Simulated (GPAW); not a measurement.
# Bands by layer and vacuum level of monolayer CaHI, part 2 of 5

How far below the vacuum do the levels of monolayer CaHI lie, and where along the normal do they sit? Spin–orbit coupling is left out of the bands unless a step names it.

GPAW 26.7.0; DFT, PBEsol, PAW datasets of GPAW, plane waves, scalar-relativistic (the session's first sound run).

So far, gap on the k-mesh (eV): step 2 (the crystal that the slab is cut from) 3.23.

### Step 3. Relaxation

System of this step: CaHI. The cell holds 6 atoms: 2 I, 2 Ca and 2 H. Cell: a = 4.071 Å, b = 4.071 Å, c = 20.812 Å, α = 90.0°, β = 90.0°, γ = 90.0°. It derives from CaHI. How the cell was made: sheets cut from a layered crystal; 1 sheet. Regions: L1, 1 atom (1 I); L2, 1 atom (1 Ca); L3, 2 atoms (2 H); rest, 2 atoms (1 Ca and 1 I). Vacuum lies along c.

Levels and vacuum steps follow bond lengths, so the atoms are relaxed first.

Input file run.py:

```python
import json
import numpy as np
from ase import Atoms
from ase.parallel import paropen
from gpaw import GPAW, PW, FermiDirac, Mixer, MixerDif, setup_paths
from ase.constraints import FixAtoms
from ase.optimize import BFGS
from ase.filters import FrechetCellFilter

setup_paths.insert(0, '.')
atoms = Atoms(['I', 'Ca', 'H', 'H', 'Ca', 'I'],
              cell=[[4.071, 0.0, 0.0], [0.0, 4.071, 0.0], [0.0, 0.0, 20.81165]],
              scaled_positions=[[0.5, 0.0, 0.639625], [0.0, 0.5, 0.568738], [0.5, 0.5, 0.5], [0.0, 0.0, 0.5], [0.5, 0.0, 0.431262], [0.0, 0.5, 0.360375]],
              pbc=(True, True, True))
params = dict(mode=PW(500),
              xc='PBEsol',
              kpts={'size': (6, 6, 1), 'gamma': True},
              occupations=FermiDirac(0.02),
              nbands=-8,
              maxiter=200,
              txt='gs.txt',
              mixer=Mixer(0.05, 8, 80))
atoms.calc = calc = GPAW(**params)
opt = BFGS(FrechetCellFilter(atoms, mask=[1, 1, 0, 0, 0, 1]), trajectory='relax.traj', logfile='relax.log')
done = opt.run(fmax=0.03, steps=45)
atoms.get_potential_energy()
ef = calc.get_fermi_level()
nk, ns = len(calc.get_ibz_k_points()), calc.get_number_of_spins()
out = dict(free=atoms.get_potential_energy(force_consistent=True), ef=ef, nel=calc.get_number_of_electrons(), cell=atoms.cell[:], frac=atoms.get_scaled_positions(wrap=False),
           eig=[[calc.get_eigenvalues(k, s) for k in range(nk)] for s in range(ns)], forces=atoms.get_forces(apply_constraint=False), done=bool(done))
out['v'] = calc.get_electrostatic_potential().mean(axis=(0, 1))
with paropen('out.json', 'w') as f:
    json.dump(out, f, default=lambda a: a.tolist())
```

Launch:

```sh
$ gpaw-setup -f PBEsol I > setup.log
$ gpaw-setup -f PBEsol Ca > setup.log
$ gpaw-setup -f PBEsol H > setup.log
$ OMP_NUM_THREADS=1 mpirun -n 4 gpaw python run.py > run.log
```

Numbers of over 12 decimals in the logs are rounded to 6 here.

The program printed:

```text
__  _  _
 | _ |_)|_||  |
 |__||  | ||/\| - 26.7.0

units:  Angstrom and eV
cores:  4
OpenMP: True

Versions:

Paths:

Git-hashes:

OMP_NUM_THREADS: 1

Environment variables:
  GPAW_CPUPY:          False
  GPAW_DEBUG:          False
  GPAW_MPI_BACKEND:    cgpaw
  GPAW_MPI_OPTIONS:    None
  GPAW_NO_C_EXTENSION: False
  GPAW_NO_GPU_MPI:     False
  GPAW_TRACE:          False
  GPAW_USE_GPUS:       False

Input parameters:
  mode=PW(ecut=500.0),
  kpts=MonkhorstPack(size=(6, 6, 1), gamma=True),
  maxiter=200,
  mixer=Pulay(name='pulay', nmaxold=8, beta=0.05, weight=80, sigma=0.015, g_ss=None),
  nbands=-8,
  occupations=Occupations(name='fermi-dirac', width=0.02, fixmagmom=False),
  xc=XC(name='PBEsol')

Diagonalizing LCAO Hamiltonian
Converting LCAO to pw mode
    .---------.
   /|         |
  / |         |
 *  |         |
 |  |         |
 |  |         |
 |  |         |
 |  |         |
 |  |         |
 |  |         |
 |  |         |
 |  |         |
 |  | I       |
 | Ca         |
 |  |         |
 |  |   H     |
 H  |         |
 |  |         |
 | I| Ca      |
 |  |         |
 |  |         |
 |  |         |
 |  |         |
 |  |         |
 |  |         |
[...]
|  .---------.
 | /         /
 |/         /
 *---------*

Atoms  # Å, Bohr magnetons
|   | symbol |        x |        y |         z |    initial magnetic moments |
|---|--------|----------|----------|-----------|-----------------------------|
| 0 |      I | 2.035500 | 0.000000 | 13.311652 | ( 0.0000,  0.0000,  0.0000) |
| 1 |     Ca | 0.000000 | 2.035500 | 11.836376 | ( 0.0000,  0.0000,  0.0000) |
| 2 |      H | 2.035500 | 2.035500 | 10.405825 | ( 0.0000,  0.0000,  0.0000) |
| 3 |      H | 0.000000 | 0.000000 | 10.405825 | ( 0.0000,  0.0000,  0.0000) |
| 4 |     Ca | 2.035500 | 0.000000 |  8.975274 | ( 0.0000,  0.0000,  0.0000) |
| 5 |      I | 0.000000 | 2.035500 |  7.499998 | ( 0.0000,  0.0000,  0.0000) |

Unit cell  # Å
| periodic |        x |        y |         z |   lengths |    angles |
|----------|----------|----------|-----------|-----------|-----------|
|      yes | 4.071000 | 0.000000 |  0.000000 |  4.071000 | 90.000000 |
|      yes | 0.000000 | 4.071000 |  0.000000 |  4.071000 | 90.000000 |
|      yes | 0.000000 | 0.000000 | 20.811650 | 20.811650 | 90.000000 |

Number of symmetries: 8
Symmetry operations  # r_c * U_cc + t_c -> r_c
|   | kind |            matrix            |
|---|------|------------------------------|
| 0 |  E   |  1, 0, 0,  0, 1, 0,  0, 0, 1 |
| 1 |  σ   |  1, 0, 0,  0,-1, 0,  0, 0, 1 |
| 2 |  C2  |  0, 1, 0,  1, 0, 0,  0, 0,-1 |
| 3 |  S4  |  0, 1, 0, -1, 0, 0,  0, 0,-1 |
| 4 |  S4  |  0,-1, 0,  1, 0, 0,  0, 0,-1 |
| 5 |  C2  |  0,-1, 0, -1, 0, 0,  0, 0,-1 |
| 6 |  σ   | -1, 0, 0,  0, 1, 0,  0, 0, 1 |
| 7 |  C2  | -1, 0, 0,  0,-1, 0,  0, 0, 1 |

BZ-sampling:
  Number of BZ points: 36
  Number of IBZ points: 10

  Monkhorst-Pack size: [6, 6, 1]
  Monkhorst-Pack shift: [0.083333, 0.083333, 0.0]

K-points  # in reciprocal-cell coordinates
|   |                                coordinates |     weight |
|---|--------------------------------------------|------------|
| 0 | (  0.00000000,   0.00000000,   0.00000000) | 0.02777778 |
| 1 | (  0.16666667,   0.00000000,   0.00000000) | 0.11111111 |
| 2 | (  0.16666667,   0.16666667,   0.00000000) | 0.11111111 |
| 3 | (  0.33333333,   0.00000000,   0.00000000) | 0.11111111 |
| 4 | (  0.33333333,   0.16666667,   0.00000000) | 0.22222222 |
| 5 | (  0.33333333,   0.33333333,   0.00000000) | 0.11111111 |
| 6 | (  0.50000000,   0.00000000,   0.00000000) | 0.05555556 |
| 7 | (  0.50000000,   0.16666667,   0.00000000) | 0.11111111 |
| 8 | (  0.50000000,   0.33333333,   0.00000000) | 0.11111111 |
| 9 | (  0.50000000,   0.50000000,   0.00000000) | 0.02777778 |

Plane wave coefficients: 8859
Cutoff: 500.0 eV

Spin-components: 1 (collinear spins)
Bands:           26
Projectors:      26
Spin-degeneracy: 2
Datatype:        complex128

  Storage: CPU
  Wave functions: 36_853_440 bytes (9_213_360 per core)
  Projectors: 39_688_320 bytes (9_922_080 per core)

Parallelization:
  kpt:    2
  domain: 2
  band:   1

Density:
  Valence electrons: 36.0
  Components: 1
  Grid points: [ 21  21 108]
  Charge: 0.0  # |e|

Potential:
  Grid points: [ 21  21 108]

species:
  I:
    name:    Iodine
    Z:       53.0
    valence: 7
    core:    46
    charge:  0.0  # [|e|]
    compensation charges:
      type: gauss
      rc: 0.37  # [Å]
      lmax: 2
    cutoffs:
      filter: 2.06  # [Å]
      core: 2.90  # [Å]
    projectors
    | kind |    occ | energy [eV] | rcut [Å] |
    |------|--------|-------------|----------|
    |   5s |  2.000 |     -17.423 |    1.164 |
    |   5p |  5.000 |      -7.100 |    1.164 |
    |    s |        |       9.788 |    1.164 |
    |    p |        |      20.112 |    1.164 |
    |    d |        |       0.000 |    1.164 |

    Using partial waves for I as LCAO basis

  Ca:
    name:    Calcium
    Z:       20.0
    valence: 10
    core:    10
    charge:  0.0  # [|e|]
    compensation charges:
      type: gauss
      rc: 0.37  # [Å]
      lmax: 2
    cutoffs:
      filter: 2.10  # [Å]
      core: 1.17  # [Å]
    projectors
    | kind |    occ | energy [eV] | rcut [Å] |
    |------|--------|-------------|----------|
    |   3s |  2.000 |     -46.952 |    1.175 |
    |   4s |  2.000 |      -3.764 |    1.175 |
    |   3p |  6.000 |     -27.950 |    1.154 |
    |    p |        |      -0.738 |    1.154 |
    |    d |        |       0.000 |    0.937 |

    Using partial waves for Ca as LCAO basis

  H:
    name:    Hydrogen
    Z:       1.0
    valence: 1
    core:    0
    charge:  0.0  # [|e|]
    compensation charges:
      type: gauss
      rc: 0.15  # [Å]
      lmax: 2
    cutoffs:
      filter: 0.85  # [Å]
      core: 0.53  # [Å]
    projectors
    | kind |    occ | energy [eV] | rcut [Å] |
    |------|--------|-------------|----------|
    |   1s |  1.000 |      -6.334 |    0.476 |
    |    s |        |      20.878 |    0.476 |
    |    p |        |       0.000 |    0.476 |

    Using partial waves for H as LCAO basis

Reference energy: -423919.594551  # eV

eigensolver:
  PPCG
  Converge bands: occupied
  niter=2

density mixing:
  Pulay-Mixer
  Linear mixing parameters: 0.05
  Old densities: 8
  Fourier metric: weight=80, sigma=0.015

occupation numbers:
  Fermi-Dirac:
    width: 0.0200  # eV

poisson solver:
  ecut: 4000.0  # eV

xc functional:
  name: PBEsol with 2 nearest neighbor stencil

Initialization done in: 2.711 s

convergence criteria:
- Maximum [total energy] change in last 3 cyles: 0.0005 eV / valence electron
[...]
|------|--------|-------------|----------|
    |   1s |  1.000 |      -6.334 |    0.476 |
    |    s |        |      20.878 |    0.476 |
    |    p |        |       0.000 |    0.476 |

    Using partial waves for H as LCAO basis

Reference energy: -423919.594551  # eV

eigensolver:
  PPCG
  Converge bands: occupied
  niter=2

density mixing:
  Pulay-Mixer
  Linear mixing parameters: 0.05
  Old densities: 8
  Fourier metric: weight=80, sigma=0.015

occupation numbers:
  Fermi-Dirac:
    width: 0.0200  # eV

poisson solver:
  ecut: 4000.0  # eV

xc functional:
  name: PBEsol with 2 nearest neighbor stencil

Initialization done in: 0.601 s

convergence criteria:
- Maximum [total energy] change in last 3 cyles: 0.0005 eV / valence electron
- Maximum integral of absolute [dens]ity change: 0.0001 electrons / valence electron
- Maximum integral of absolute [eigenst]ate change: 4e-08 eV^2 / valence electron
maximum number of iterations: 200

SCF iterations
|iter     |     time |      energy | eigst |  dens |
|---------|----------|-------------|-------|-------|
|iter:   1|     182s |  -21.735979 | -1.66 |       |
|iter:   2|     183s |  -21.667703 | -3.40 | -1.62 |
|iter:   3|     185s |  -21.548703 | -2.30 | -1.71 |
|iter:   4|     186s |  -21.548254 | -4.11 | -2.39 |
|iter:   5|     187s |  -21.545560c| -3.76 | -2.42 |
|iter:   6|     188s |  -21.545443c| -5.41 | -2.89 |
|iter:   7|     189s |  -21.545428c| -5.93 | -2.95 |
|iter:   8|     190s |  -21.545348c| -5.24 | -3.07 |
|iter:   9|     191s |  -21.545347c| -6.76 | -3.75 |
|iter:  10|     192s |  -21.545342c| -6.60 | -3.78 |
|iter:  11|     194s |  -21.545341c| -7.08 | -4.07c|
|iter:  12|     195s |  -21.545341c| -7.66c| -4.38c|

Converged in 12 steps
SCF loop duration: 13.259 s (1.105 s/step)
Energy contributions relative to reference atoms: (reference = -423919.594551)

Energy contributions:
  Kinetic:          24.311382
  Coulomb:         -20.291086
  Zero:             -1.232695
  External:          0.000000
  Xc:              -24.332941
  Entropy:          -0.000000
  Spinorbit:         0.000000
  ----------------------------
  Free energy:     -21.545341
  Extrapolated:    -21.545341

dipole moment: (-34.507429, -34.507429, 0.000187)  # |e|*Ang

Fermi level: -1.127
Eigenvalues  # (at kpt = [0.000, 0.000, 0.000])
| band index |      eig [eV] | occ [0-2] |
|------------|---------------|-----------|
[...]
|        ... |               |           |
[...]
|         21 |         2.397 |     0.000 |
|         22 |         2.397 |     0.000 |
|         23 |         2.592 |     0.000 |
|         24 |         3.199 |     0.000 |
|         25 |         3.447 |     0.000 |

Gap: 3.776 eV
Transition (v -> c):
  (s=0, k=6, n=17, [0.50, 0.00, 0.00]) -> (s=0, k=0, n=18, [0.00, 0.00, 0.00])
Direct/indirect transitions are different
Direct gap: 3.930 eV
Transition at: (s=0, k=0, n=17, [0.00, 0.00, 0.00])

Stress tensor  # eV/Ang^3
|         x |         y |        z |
|-----------|-----------|----------|
|  0.000045 | -0.000000 | 0.000000 |
| -0.000000 |  0.000045 | 0.000000 |
|  0.000000 |  0.000000 | 0.000588 |

Stress computation time: 1.233  # s

Forces  # eV/Ang
|        x |        y |        z |
|----------|----------|----------|
| -0.00000 | -0.00000 | -0.03057 |  # I    0
| -0.00000 |  0.00000 |  0.02737 |  # Ca   1
|  0.00000 |  0.00000 |  0.00000 |  # H    2
| -0.00000 | -0.00000 |  0.00000 |  # H    3
|  0.00000 |  0.00000 | -0.02737 |  # Ca   4
| -0.00000 |  0.00000 |  0.03057 |  # I    5

Force computation time: 0.129  # s
Interpolating wave functions to new cell

            I
         Ca
              H

       H
            Ca
         I

Atoms  # Å, Bohr magnetons
|   | symbol |         x |        y |         z |    initial magnetic moments |
|---|--------|-----------|----------|-----------|-----------------------------|
| 0 |      I |  1.982455 | 0.000000 | 13.173663 | ( 0.0000,  0.0000,  0.0000) |
| 1 |     Ca | -0.000000 | 1.982455 | 11.604366 | ( 0.0000,  0.0000,  0.0000) |
| 2 |      H |  1.982455 | 1.982455 | 10.405825 | ( 0.0000,  0.0000,  0.0000) |
| 3 |      H |  0.000000 | 0.000000 | 10.405825 | ( 0.0000,  0.0000,  0.0000) |
| 4 |     Ca |  1.982455 | 0.000000 |  9.207284 | ( 0.0000,  0.0000,  0.0000) |
| 5 |      I | -0.000000 | 1.982455 |  7.637987 | ( 0.0000,  0.0000,  0.0000) |

Unit cell  # Å
| periodic |         x |        y |         z |   lengths |    angles |
|----------|-----------|----------|-----------|-----------|-----------|
|      yes |  3.964911 | 0.000000 |  0.000000 |  3.964911 | 90.000000 |
|      yes | -0.000000 | 3.964911 |  0.000000 |  3.964911 | 90.000000 |
|      yes |  0.000000 | 0.000000 | 20.811650 | 20.811650 | 90.000000 |

Number of symmetries: 8
Symmetry operations  # r_c * U_cc + t_c -> r_c
|   | kind |            matrix            |
|---|------|------------------------------|
| 0 |  E   |  1, 0, 0,  0, 1, 0,  0, 0, 1 |
| 1 |  σ   |  1, 0, 0,  0,-1, 0,  0, 0, 1 |
| 2 |  C2  |  0, 1, 0,  1, 0, 0,  0, 0,-1 |
| 3 |  S4  |  0, 1, 0, -1, 0, 0,  0, 0,-1 |
| 4 |  S4  |  0,-1, 0,  1, 0, 0,  0, 0,-1 |
| 5 |  C2  |  0,-1, 0, -1, 0, 0,  0, 0,-1 |
| 6 |  σ   | -1, 0, 0,  0, 1, 0,  0, 0, 1 |
| 7 |  C2  | -1, 0, 0,  0,-1, 0,  0, 0, 1 |

BZ-sampling:
  Number of BZ points: 36
  Number of IBZ points: 10

  Monkhorst-Pack size: [6, 6, 1]
  Monkhorst-Pack shift: [0.083333, 0.083333, 0.0]

K-points  # in reciprocal-cell coordinates
|   |                                coordinates |     weight |
|---|--------------------------------------------|------------|
[...]
| 2 | (  0.16666667,   0.16666667,   0.00000000) | 0.11111111 |
| 3 | (  0.33333333,   0.00000000,   0.00000000) | 0.11111111 |
| 4 | (  0.33333333,   0.16666667,   0.00000000) | 0.22222222 |
| 5 | (  0.33333333,   0.33333333,   0.00000000) | 0.11111111 |
| 6 | (  0.50000000,   0.00000000,   0.00000000) | 0.05555556 |
| 7 | (  0.50000000,   0.16666667,   0.00000000) | 0.11111111 |
| 8 | (  0.50000000,   0.33333333,   0.00000000) | 0.11111111 |
| 9 | (  0.50000000,   0.50000000,   0.00000000) | 0.02777778 |

Plane wave coefficients: 8346
Cutoff: 500.0 eV

Spin-components: 1 (collinear spins)
Bands:           26
Projectors:      26
Spin-degeneracy: 2
Datatype:        complex128

  Storage: CPU
  Wave functions: 34_490_560 bytes (8_622_640 per core)
  Projectors: 37_143_680 bytes (9_285_920 per core)

Parallelization:
  kpt:    2
  domain: 2
  band:   1

Density:
  Valence electrons: 36.0
  Components: 1
  Grid points: [ 21  21 108]
  Charge: 0.0  # |e|

Potential:
  Grid points: [ 21  21 108]

species:
  I:
    name:    Iodine
    Z:       53.0
    valence: 7
    core:    46
    charge:  0.0  # [|e|]
    compensation charges:
      type: gauss
      rc: 0.37  # [Å]
      lmax: 2
    cutoffs:
      filter: 2.06  # [Å]
      core: 2.90  # [Å]
    projectors
    | kind |    occ | energy [eV] | rcut [Å] |
    |------|--------|-------------|----------|
    |   5s |  2.000 |     -17.423 |    1.164 |
    |   5p |  5.000 |      -7.100 |    1.164 |
    |    s |        |       9.788 |    1.164 |
    |    p |        |      20.112 |    1.164 |
    |    d |        |       0.000 |    1.164 |

    Using partial waves for I as LCAO basis

  Ca:
    name:    Calcium
    Z:       20.0
    valence: 10
    core:    10
    charge:  0.0  # [|e|]
    compensation charges:
      type: gauss
      rc: 0.37  # [Å]
      lmax: 2
    cutoffs:
      filter: 2.10  # [Å]
      core: 1.17  # [Å]
    projectors
    | kind |    occ | energy [eV] | rcut [Å] |
    |------|--------|-------------|----------|
    |   3s |  2.000 |     -46.952 |    1.175 |
    |   4s |  2.000 |      -3.764 |    1.175 |
    |   3p |  6.000 |     -27.950 |    1.154 |
    |    p |        |      -0.738 |    1.154 |
    |    d |        |       0.000 |    0.937 |

    Using partial waves for Ca as LCAO basis

  H:
    name:    Hydrogen
    Z:       1.0
    valence: 1
    core:    0
    charge:  0.0  # [|e|]
    compensation charges:
      type: gauss
```

Run time: 3.6 min. Hardware: 4 MPI ranks of Intel Xeon 6975P-C (Granite Rapids), shared host.

Relaxation path:

```tsv
step	energy less that of the first step (eV)	largest force (eV/Å)	volume (Å³)
1	0.0000	0.9009	344.91
2	-0.0278	0.8407	344.19
3	-0.2270	0.3768	332.61
4	-0.2343	0.3248	333.15
5	-0.2470	0.2461	332.47
6	-0.2695	0.1482	328.88
7	-0.2796	0.1375	325.28
8	-0.2823	0.0466	323.48
9	-0.2826	0.0332	323.60
10	-0.2827	0.0352	323.68
11	-0.2835	0.0429	324.45
12	-0.2852	0.0504	326.18
13	-0.2859	0.0306	326.70
14	-0.2864	0.0153	327.17
```

```tsv
cell as run	before	after	change
a (Å)	4.071	3.965	-2.6 %
b (Å)	4.071	3.965	-2.6 %
```

The atoms that moved most (Å, along periodic axes as changes of fractional coordinates times the final cell, across vacuum about the mean position):

```tsv
atom	dx	dy	dz	length
Ca2	0.000	0.000	-0.232	0.232
Ca5	0.000	0.000	0.232	0.232
I6	0.000	0.000	0.138	0.138
I1	0.000	0.000	-0.138	0.138
```

The relaxed structure:

```xyz
6
Lattice="3.9649 0.0000 0.0000 0.0000 3.9649 0.0000 0.0000 0.0000 20.8117" Properties=species:S:1:pos:R:3
I     1.9825    0.0000   13.1737
Ca    0.0000    1.9825   11.6044
H     1.9825    1.9825   10.4058
H     0.0000    0.0000   10.4058
Ca    1.9825    0.0000    9.2073
I     0.0000    1.9825    7.6380
```

This step gave:

| Item | Value |
| --- | --- |
| free energy | -21.55 eV |
| Fermi energy | -1.215 eV |
| gap on the k-mesh | 3.793 eV |
| ionisation potential, upper face | 6.502 eV |
| upper vacuum level less the lowest empty level (Kohn–Sham affinity) | 2.709 eV |
| ionisation potential, lower face | 6.502 eV |

The relaxation ends with a reported largest force of 0.015 eV/Å.

[end of part 2 of 5]

[Logs are printed without paths, hosts, clocks, repeated set-up lines and the standing remarks that a program may print on its own settings, such as how far it seeks lower states.]

[Hosts, paths, dates, database ids (printed as entryN), source tags and the programs' standing remarks are cut or masked in the printed files.]

[Maps of the electrostatic potential energy from the unnamed code leave out the sawtooth potential of an applied field or a dipole correction, so their vacuum need not be flat; work functions include it.]
